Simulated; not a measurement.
Two G0W0 runs on AlAs (F-43m).

The structure is cubic, space group F-43m (No. 216). The conventional cell has a = 5.661 Å, b = 5.661 Å, c = 5.661 Å, α = 90.00°, β = 90.00°, γ = 90.00°. Nearest to Al lie 4 As at 2.45 Å. Nearest to As lie 4 Al at 2.45 Å. Farther neighbours are not listed.

```yaml
crystal:
  lattice:
    - [0.00000, 2.83040, 2.83040]
    - [2.83040, 0.00000, 2.83040]
    - [2.83040, 2.83040, 0.00000]
  atoms:
    - { symbol: Al, position: [0.00000, 0.00000, 0.00000] }
    - { symbol: As, position: [0.25000, 0.25000, 0.25000] }
```

The cell and positions come from the Crystallography Open Database and are kept as given unless a step says otherwise.

The first (start PBE, 6×6×6 mesh, 36 empty bands, screening to 50 eV, PAW set soft_1 files; 1 × NVIDIA H100 80GB HBM3 (shared by 6 runs) with 3 threads of AMD EPYC 7R13 (Zen 3), shared host) gave, on its mesh: starting gap 1.44 eV, G0W0 gap 1.78 eV, RPA ε∞ (mean) 10.37, 8.8 s.

The second gave: starting gap 1.44 eV, G0W0 gap 2.07 eV, RPA ε∞ (mean) 10.13, 18 s.

**Question.** What was changed in the input? Choose among start, files, mesh, bands and cutoff, frequency model or another key.

Changed: empty bands from 36 to 102 and screening cutoff (eV) from 50 to 300. The starting gap stayed, which rules out the functional and points to the GW step. Other changes could give like numbers; this is the one that was made.

Limits: not at the basis limit; no spin-orbit coupling.

[Paths, hosts, dates, memory and timing lines, banners, echoed tables and standing remarks are left out of the program output.]

[Logs are printed without paths, hosts, clocks, repeated set-up lines and the standing remarks that a program may print on its own settings, such as how far it seeks lower states.]

[Runs of the session that timed out or met a known fault of the program may be left out.]

[Cells called generated may have been cut or substituted from an entry of the Crystallography Open Database or the Materials Project.]

[Hosts, paths, dates, database ids (printed as entryN), source tags and the programs' standing remarks are cut or masked in the printed files.]
